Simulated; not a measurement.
# Charge state 0 of Sb_F in MgF2 (P4_2/mnm), part 2 of 2

Aim: the structure, spin and electronic states of Sb_F in MgF2 (P4_2/mnm) with charge 0. The model is a cell of 72 host atoms with 1 F taken out and 1 Sb put in.

Plane-wave PAW DFT, PBEsol; relaxation and single points of a defect supercell.

So far: Starting point; Relaxing the atoms, PBEsol.

## Step 3: Single point on the relaxed structure

Level of this step: plane-wave PAW DFT, PBEsol; single point of a neutral defect supercell on the structure relaxed with PBEsol; PAW set soft_1.

The relaxed structure is kept and the sampling changed to a 2×2×2 shifted mesh. This run also reports how far each state near the gap is spread, and the spin density at the nuclei.

The sampling is now a 2×2×2 shifted mesh.

q0_M2.point/input.yaml

```yaml
crystal:
  checkpoint: "../q0_M2.relax.run"
  host: checkpoint
basis:
  ecutwfc: 420
  xc_grid: 2
hamiltonian:
  xc: pbesol
  pseudopotentials: { kind: paw, paw: { folder: soft_1 }, xc_functional: pbe }
kpoints:
  mp_grid: { grid: [2, 2, 2], shift: [0.5, 0.5, 0.5] }
magnetization:
  spin_polarized: true
  initial_magnetization: 2
  spin_locking: { lock_magnetization: hard }
scf:
  occupations: { method: fermi_dirac, width: 0.01 }
  max_iter: 100
output:
  forces: true
  eigenvalues: true
  charged_corrections:
    epsilon: [2.03, 2.03, 2.06]
    static_epsilon: [5.73, 5.73, 4.84]
    defect_position: [0.401731, 0.598269, 0.5]
  eigenstates: { localisation: true }
  populations: true
  efg: {}
  band_densities: [{ bands: [v1, v1] }, { bands: [c1, c1] }]
  write_density: true
  write_potential: true
  volumetric_format: npy
  elf: true
checkpoint:
  read: "../q0_M2.relax.run"
  write: "../q0_M2.point.run"
  compress: false
  write_wavefunctions: false
  write_every: 100000
```

The run is started by

```bash
$ dft run input.yaml --threads 4 --pin off --max-ram 15073MiB --backend cpu --events-out ev --progress --plain --runs-dir out
```

Numbers of over 12 decimals in the logs are rounded to 6 here.

Log:

```text
[...]
crystal.checkpoint: the structure is that of <dir>, a `relax` run, at its step 20: its result, under pbesol at a charge of 0 e; 72 atoms read, 0 with a starting moment; crystal.structure_sha256 for this input is
Sb: output.efg is read without spin–orbit coupling, which moves field gradients at and beside such atoms by some per cent and up to a factor of two; PAW files take it under magnetization.noncollinear and magnetization.spin_orbit
[...]
Crystal: 72 atoms, lattice volume = 791.292 Å³
Basis set: ecut = 420 eV, 15483 PW (Γ), exchange–correlation on 128×128×128 points (8 copies of the dense FFT grid, shifted against one another)
Bands: 365, of which v1, the nominal top of the filled ones, is band 292 counted from 1 (291 counted from 0)
Symmetry: 1 space group operations
[...]
k-points: 4 of 8 (time reversal used)
[...]
Starting moments: Σ|m| = 2 μB on 72 of 72 sites; this step starts from the density that it was given
[...]
SCF iter   5: F=-90030.044300 eV  HF=-90030.044300 eV  |F-HF|=2.76e-9  |Δ(HF+E_count)|=   1.34e-8  Δρ=4.92e-7 (↑4.78e-7 ↓4.92e-7)  dr2=4.67e-9  dr2_m=1.51e-10  M=2.000 μB ∫|m|=2.048 μB  ethr=5.41e-12  ⟨swp⟩=7.5  Hψ=16216  notcnv=0
SCF 1 converged in 5 iterations: F = -90030.044300 eV  dr2 = 4.67e-9
[...]
SCF converged after 5 iterations
Magnetization: 2.0000 μB (293.0000 up, 291.0000 down)
Absolute magnetization: 2.0507 μB (∫|ρ↑−ρ↓|, with the PAW one-centre terms)
[...]
Per-site moments (μB) at R_I (Å): [(4.648168734133494e-5, 0.816190), (1.4199507929510411e-5, 0.808620), (0.000337314, 0.819051), [... 69 left out ...]
Free energy (F): -90030.044300 eV
[...]
Internal energy: -90030.044300 eV  (E = F + TS)
E sigma→0 (E₀):  -90030.044300 eV
Fermi energy:    7.589057 (↑ 8.648002, ↓ 7.451686) eV
[...]
--- Forces (eV/Å), atoms counted from 1 ---
  atom   1  Mg     0.00277384     0.00224567     0.00018318
  atom   2  Mg     0.00083375    -0.00093623     0.00034831
  [... 6 atoms left out ...]
  atom   9  F     -0.00358037     0.00144722     0.00072069
  [... 5 atoms left out ...]
  atom  15  F     -0.00462447     0.00474406    -0.00087720
  [... 9 atoms left out ...]
  atom  25  Mg    -0.00946255     0.00895730     0.00048123
  [... 2 atoms left out ...]
  atom  28  Sb    -0.00698123    -0.00965247     0.00512316
  [... 5 atoms left out ...]
  atom  34  F     -0.00002987     0.00149489     0.00370180
  [... 13 atoms left out ...]
  atom  48  F     -0.00066425     0.00514359    -0.00057227
  [... 13 atoms left out ...]
  atom  62  Mg     0.00198993    -0.00609308    -0.00396746
  [... 2 atoms left out ...]
  atom  65  F     -0.00217462     0.00110277     0.00571763
  [... 2 atoms left out ...]
  atom  68  Mg     0.00364427    -0.00299178     0.00176587
  [... 2 atoms left out ...]
  atom  71  F     -0.00022728     0.00120403    -0.00369399
  [... 1 atom left out ...]
  max |Σ_I F_I| component: 1.38e-5 eV/Å
--- PAW observables at the nuclei: V_zz in 10²¹ V/m², potentials from the cell's mean, atoms counted from 1 ---
  [... 16 lines on atoms farther from the defect left out ...]
  atom   9  F  V_zz =    -4.811746   η = 0.3988   by run symmetry: allowed
            electrostatic potential = -735.959023 V   contact ρ = 3115.156842 e/Å³   contact ρ_s (e/Å³): all electrons +0.123911, valence +0.147091
  [... 10 lines on atoms farther from the defect left out ...]
  atom  15  F  V_zz =    -4.808768   η = 0.3983   by run symmetry: allowed
[...]
atom  25  Mg V_zz =    -0.331494   η = 0.9926   by run symmetry: allowed
[...]
atom  28  Sb V_zz =   -69.267470   η = 0.0196   by run symmetry: allowed
[...]
atom  34  F  V_zz =    -5.131472   η = 0.5791   by run symmetry: allowed
[...]
atom  48  F  V_zz =    -4.828866   η = 0.0544   by run symmetry: allowed
[...]
atom  62  Mg V_zz =    -0.702954   η = 0.9020   by run symmetry: allowed
[...]
atom  65  F  V_zz =    -4.849174   η = 0.3097   by run symmetry: allowed
[...]
atom  68  Mg V_zz =    -0.701551   η = 0.8990   by run symmetry: allowed
[...]
atom  71  F  V_zz =    -4.850561   η = 0.3101   by run symmetry: allowed
[...]
--- Band table (eV; the first three rows and the last of 8) ---
[...]
[... further k-points left out ...]
--- Löwdin populations: 72 sites ---
  site symbol       q [e]    m [muB]
     0     Mg      8.3457     0.0005
     1     Mg      8.3439     0.0001
  [... 6 atoms left out ...]
     8      F      7.7735     0.0080
  [... 5 atoms left out ...]
    14      F      7.7735     0.0080
  [... 9 atoms left out ...]
    24     Mg      8.4253    -0.0067
  [... 2 atoms left out ...]
    27     Sb     15.6067     1.6385
  [... 5 atoms left out ...]
    33      F      7.7696     0.0179
  [... 13 atoms left out ...]
    47      F      7.7774     0.0044
  [... 13 atoms left out ...]
    61     Mg      8.4038     0.0242
  [... 2 atoms left out ...]
    64      F      7.7733     0.0103
  [... 2 atoms left out ...]
    67     Mg      8.4038     0.0243
  [... 2 atoms left out ...]
    70      F      7.7733     0.0104
  [... 1 atom left out ...]
  spilling = 0.004347 (of n_electrons = 584.000000)
--- Band densities, each state counted as filled ---
  window                                       electrons  max residual (eV)  cut levels
  bands: [v1, v1]                    1.000000 + 1.000000             2.8e-4           0
  bands: [c1, c1]                    1.000000 + 1.000000             3.1e-4           0
```

Wall time 2.5 min (4 threads of Intel Xeon Platinum 8175M at 2.50GHz (Skylake/Cascade Lake), shared host); peak memory 5.5 GiB; 9.3 min of CPU time.

Reading the cycles: dr2 is the Hartree energy of the density residual (eV), the measure of convergence; HF is the Harris–Foulkes estimate of the energy, which meets the free energy F at convergence.

Under PBEsol at a 2×2×2 shifted mesh the largest force component on this structure is 0.01 eV/Å.

States next to the filling edge at the first k-point, on the run's own zero (eigenstates.tsv). The participation number counts the atoms that a state is spread over, of 72; bands count from 0.

| spin | band | energy (eV) | occupation | participation | largest share on | share |
| --- | --- | --- | --- | --- | --- | --- |
| down | 285 | 2.457 | 1.00 | 18.1 | F3 | 0.12 |
| down | 286 | 2.632 | 1.00 | 6.4 | F35 | 0.27 |
| down | 287 | 2.716 | 1.00 | 6.2 | F35 | 0.29 |
| down | 288 | 2.740 | 1.00 | 3.9 | F29 | 0.36 |
| down | 289 | 2.885 | 1.00 | 5.4 | F29 | 0.30 |
| down | 290 | 6.780 | 1.00 | 4.0 | Sb28 | 0.47 |
| down | 291 | 8.125 | 0.00 | 3.6 | Sb28 | 0.51 |
| down | 292 | 8.222 | 0.00 | 3.4 | Sb28 | 0.53 |
| down | 293 | 10.292 | 0.00 | 63.6 | Sb28 | 0.03 |
| down | 294 | 11.407 | 0.00 | 52.6 | F10 | 0.04 |
| down | 295 | 11.511 | 0.00 | 53.7 | F66 | 0.04 |
| up | 287 | 2.603 | 1.00 | 7.1 | F29 | 0.28 |
| up | 288 | 2.688 | 1.00 | 4.3 | F35 | 0.36 |
| up | 289 | 2.736 | 1.00 | 6.7 | F29 | 0.29 |
| up | 290 | 6.372 | 1.00 | 3.9 | Sb28 | 0.48 |
| up | 291 | 6.955 | 1.00 | 3.4 | Sb28 | 0.52 |
| up | 292 | 7.051 | 1.00 | 3.1 | Sb28 | 0.55 |
| up | 293 | 10.249 | 0.00 | 64.8 | F10 | 0.03 |
| up | 294 | 11.380 | 0.00 | 52.6 | F10 | 0.04 |
| up | 295 | 11.470 | 0.00 | 54.2 | F66 | 0.04 |
| up | 296 | 11.604 | 0.00 | 56.0 | F45 | 0.04 |
| up | 297 | 12.272 | 0.00 | 54.4 | F66 | 0.04 |

Under PBEsol at the first k-point of a 2×2×2 shifted mesh, the highest filled state is spin up, spread over 3 of 72 atoms, and the lowest empty one, 1.07 eV above it, is spin down, spread over 4 of 72 atoms.

Valence electrons by atom (Löwdin), nearest atoms first, with the excess over far atoms of the same element, which can also hold differences between inequivalent host sites (the log counts sites from 0):

```csv
atom,distance from the centre (Å),electrons,excess
Sb28,0.74,15.607,-
Mg68,2.20,8.404,0.059
Mg62,2.20,8.404,0.059
F48,2.68,7.777,0.001
F71,2.84,7.773,-0.003
F65,2.85,7.773,-0.003
F15,2.98,7.774,-0.003
F9,2.99,7.774,-0.003
```

The largest moments in the atoms' spheres: Sb28 0.55, F29 0.06, F35 0.06, F22 0.02, F34 0.02, F12 0.02 μB.

Isotropic hyperfine couplings from the contact spin densities (Fermi contact term with core polarisation, no dipolar part), the largest:

| atom | isotope | distance from the centre (Å) | contact spin density (e/Å³) | A (MHz) |
| --- | --- | --- | --- | --- |
| F29 | 19F | 3.20 | 0.752 | 234.4 |
| F35 | 19F | 3.20 | 0.749 | 233.4 |
| Sb28 | 121Sb | 0.74 | 1.99 | 159.0 |
| F22 | 19F | 3.07 | 0.436 | 136.0 |
| F34 | 19F | 3.06 | 0.435 | 135.6 |
| F12 | 19F | 3.47 | 0.392 | 122.2 |
| F71 | 19F | 2.84 | 0.282 | 87.8 |
| F65 | 19F | 2.85 | 0.281 | 87.6 |
| F33 | 19F | 3.29 | 0.178 | 55.5 |
| F27 | 19F | 3.30 | 0.177 | 55.3 |

Spin density in the ab plane at fractional z = 0.500, through the centre, with atoms of Mg and F and Sb within 0.45 Å of it.

Ten even steps from '0' (-0.01 e/Å³) to '9' (0.15 e/Å³), each cell a mean:
```
00000000000000000000000000
00000000000000011000000000
00000000000000120000000000
00000000011100010000000000
00000000011111000000000000
00000000023321100000000000
00011110025542110000000000
00012441134753110000000000
00113774773653210000000000
00114895531443110000000000
00113697300122110000000000
00012466300011100000000000
00111233200000000000000000
00440111100000011000000000
01331001000000011000000000
01100000000000001000000000
00000000000000000000000000
00000000000000000000000000
00000000000000000000000000
00000000000000000000000000
00000000000000000000000000
00000000000000000000000000
00000000000000000000000000
00000000000000000000000000
```
Columns run along a (9.3 Å), rows up along b (9.3 Å). Atoms in or near the plane, at fractional coordinates: Mg at (0.25, 0.26), F at (0.40, 0.08), F at (0.09, 0.39), Mg at (0.28, 0.90), Sb at (0.33, 0.63), F at (0.08, 0.91), Mg at (0.76, 0.25), F at (0.90, 0.10), F at (0.61, 0.39), Mg at (0.75, 0.74), F at (0.90, 0.59), F at (0.59, 0.90).

ELF in the ab plane at fractional z = 0.500, through the centre, with atoms of Mg and F and Sb within 0.45 Å of it. It is the smooth field of the valence electrons, not physical close to the nuclei.

Values, 13 rows by 16 columns, each cell a mean:
```
0.68 0.72 0.66 0.15 0.24 0.18 0.17 0.12 0.54 0.73 0.74 0.32 0.01 0.04 0.09 0.16
0.76 0.70 0.67 0.18 0.23 0.22 0.05 0.14 0.68 0.70 0.76 0.32 0.02 0.02 0.02 0.23
0.33 0.45 0.21 0.23 0.41 0.50 0.51 0.16 0.23 0.47 0.29 0.20 0.23 0.06 0.02 0.04
0.02 0.02 0.15 0.65 0.61 0.47 0.53 0.48 0.14 0.03 0.05 0.26 0.24 0.15 0.29 0.19
0.21 0.02 0.24 0.51 0.19 0.07 0.24 0.53 0.33 0.04 0.02 0.05 0.15 0.63 0.74 0.72
0.22 0.04 0.17 0.51 0.34 0.19 0.40 0.67 0.35 0.05 0.03 0.02 0.24 0.75 0.67 0.74
0.26 0.53 0.34 0.23 0.53 0.62 0.68 0.44 0.23 0.50 0.49 0.17 0.05 0.32 0.47 0.24
0.73 0.65 0.75 0.27 0.11 0.18 0.16 0.10 0.58 0.69 0.74 0.52 0.03 0.02 0.02 0.16
0.64 0.75 0.61 0.18 0.15 0.04 0.02 0.05 0.49 0.75 0.69 0.25 0.14 0.04 0.02 0.11
0.11 0.22 0.10 0.26 0.23 0.13 0.03 0.02 0.07 0.20 0.12 0.24 0.21 0.18 0.06 0.04
0.10 0.02 0.02 0.12 0.16 0.30 0.54 0.38 0.06 0.01 0.02 0.11 0.19 0.34 0.67 0.55
0.26 0.02 0.02 0.03 0.23 0.75 0.67 0.75 0.24 0.02 0.02 0.02 0.22 0.76 0.63 0.77
0.15 0.27 0.15 0.03 0.15 0.62 0.73 0.57 0.14 0.26 0.20 0.03 0.12 0.58 0.71 0.49
```
Columns run along a (9.3 Å), rows up along b (9.3 Å). Atoms in or near the plane, at fractional coordinates: Mg at (0.25, 0.26), F at (0.40, 0.08), F at (0.09, 0.39), Mg at (0.28, 0.90), Sb at (0.33, 0.63), F at (0.08, 0.91), Mg at (0.76, 0.25), F at (0.90, 0.10), F at (0.61, 0.39), Mg at (0.75, 0.74), F at (0.90, 0.59), F at (0.59, 0.90).

Electrostatic potential energy in the ab plane at fractional z = 0.500, through the centre, with atoms of Mg and F and Sb within 0.45 Å of it. With pseudopotentials it is smooth inside the atoms' cores, unlike the true potential.

Ten even steps from '0' (-60 eV) to '9' (11 eV), each cell a mean:
```
96679854589999867999999999
73248600168998523799999999
73248600058998423799999999
97689843489999856888889999
99999988899999999852379999
99999999889999999610058999
99999987667999999710058999
99999964445799999864588899
99999854334699999988885458
99999854344799999999984237
99999975446899999999995458
99999998788999999999999889
98789999999999977999999999
85348999999999633699999999
84237999999999622599999999
96458867899999855787789999
99998411689999999852158999
99997100489999999830027999
99998301589999999840048999
99998766899999999876578789
99999989864699999998885348
99999999832379999999984237
99999999843489999999996458
99999988887899999999999999
```
Columns run along a (9.3 Å; values clipped at the 3rd and 97th percentile), rows up along b (9.3 Å). Atoms in or near the plane, at fractional coordinates: Mg at (0.25, 0.26), F at (0.40, 0.08), F at (0.09, 0.39), Mg at (0.28, 0.90), Sb at (0.33, 0.63), F at (0.08, 0.91), Mg at (0.76, 0.25), F at (0.90, 0.10), F at (0.61, 0.39), Mg at (0.75, 0.74), F at (0.90, 0.59), F at (0.59, 0.90).

## Step 4: Summary of results

```json
{"charge": "0", "total moment": "2.00 μB, locked in the input", "energy gained in the first finished relaxation of this state as set up": "10.97 eV, from the randomly displaced start", "largest displacement from the ideal sites": "1.43 Å", "neighbours of Sb28": "Mg 2.61, F 2.64, F 2.64, Mg 2.71, Mg 2.71, F 3.05, F 3.05, F 3.09 Å", "move of Sb28 off its site": "0.74 Å", "highest filled state at the first k-point": "spin up, spread over 3 of 72 atoms", "lowest empty state at the first k-point": "1.07 eV above it, spin down, spread over 4 of 72 atoms", "largest contact hyperfine coupling": "234 MHz (19F, F29)"}
```

**Reading.** At charge 0 the cell relaxes by 10.97 eV from its start (a figure that depends in part on that start) in its first finished relaxation; after the last one (PBEsol) atoms stand up to 1.43 Å from the ideal sites; at the first k-point the highest filled state is spread over 3 of 72 atoms and the lowest empty one lies 1.07 eV above it. The energy fell by 10.973 eV from the randomly displaced start; against the sites as typed, Mg25 ends farthest off, by 1.43 Å, once the mean shift is taken out. Sb28 ends 0.74 Å from where it was put, so the defect's name tells the start alone. Limits: PBEsol makes the gap too small and tends to spread out bound carriers; spin–orbit coupling, which can matter with heavy atoms, is left out.

[Logs are printed without paths, hosts, clocks, repeated set-up lines and the standing remarks that a program may print on its own settings, such as how far it seeks lower states.]

[Hosts, paths, dates, database ids (printed as entryN), source tags and the programs' standing remarks are cut or masked in the printed files.]

[A defect's name tells the site on which it was built; relaxed atoms can leave that site.]

[For some hosts the program warned that the k-mesh of the response run may be too coarse for force constants and the static dielectric constant; such warnings are not shown here.]
